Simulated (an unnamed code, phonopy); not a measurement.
# NaF (Villiaumite): optical frequency at Gamma without the LO-TO term against V/V0, fitted and tested on a withheld row

System: NaF (Villiaumite), 1 Na and 1 F in the cell, space group Fm-3m. Cell as run: a = 3.273, b = 3.273, c = 3.273 Å, angles 60.0, 60.0, 60.0°, 2 atoms. From the study “NaF (Villiaumite, Fm-3m): a volume series of phonon spectra”.

Method: DFT PBEsol, scalar-relativistic, plane waves, PAW (unnamed code). Settings shared by all rows: cutoff 420 eV.

The table, with one value held back:

| V/V0 | optical frequency at Gamma without the LO-TO term (cm⁻¹) |
| --- | --- |
| 0.97 | 257.28 |
| 0.985 | ? |
| 1 | 239.34 |
| 1.015 | 230.72 |
| 1.03 | 222.26 |
| 1.05 | 211.31 |

Q: Fit the rows given and predict the optical frequency at Gamma without the LO-TO term at V/V0 = 0.985.

**Law.** A mode with a constant Grüneisen parameter γ obeys ln ω = const − γ ln V, a straight line in u = ln(V/1.015). In symbols, ln ω = c0 + c1 u, with optical frequency at Gamma without the LO-TO term in cm⁻¹.

**Fit.** Least squares on 5 rows: the means are -0.002333 for u and 5.44528 for ln ω; the sums about the means are Sxx = 0.00361546 and Sxy = -0.00897041. So c1 = Sxy/Sxx = -2.4811 and c0 = 5.44528 − c1 × (-0.002333) = 5.4395.

| V/V0 | u | ln ω | computed | fit | computed − fit |
| --- | --- | --- | --- | --- | --- |
| 0.97 | -0.045348 | 5.5502 | 257.28 | 257.756 | -0.476 |
| 1 | -0.014889 | 5.4779 | 239.34 | 238.995 | 0.345 |
| 1.015 | 0 | 5.4412 | 230.72 | 230.327 | 0.393 |
| 1.03 | 0.01467 | 5.4038 | 222.26 | 222.094 | 0.166 |
| 1.05 | 0.033902 | 5.3533 | 211.31 | 211.746 | -0.436 |

The slope gives γ = −c1 = 2.48: the frequency falls as the cell expands.

**Prediction.** At V/V0 = 0.985, u = -0.030002, the fit gives ln ω = 5.5139, so the law predicts 248.126 cm⁻¹. The computed value is 248.19 cm⁻¹, 0.064 above the prediction (under 0.1 % of it). The row lies between fitted rows, so this is an interpolation.

Wall times in the study that this comes from, which may hold more runs than are used here (unnamed code, PBEsol, NaF, 2 atoms, cutoff 420 eV), all on 4 threads of Arm Neoverse V2, shared host:

| run | k-mesh | q-mesh | runs | wall time |
| --- | --- | --- | --- | --- |
| SCF | 6×6×6 | – | 1 | 0.29 s |
| cell relaxation | 8×8×8 | – | 2 | 1.2 to 1.3 s each |
| DFPT phonons | 8×8×8 | 4×4×4 | 6 | 32 s each |
| SCF | 8×8×8 | – | 5 | 0.4 to 0.54 s each |

[Hosts, paths, dates, database ids (printed as entryN), source tags and the programs' standing remarks are cut or masked in the printed files.]

[A step with changed settings may run another functional than the one named; its input shows which.]
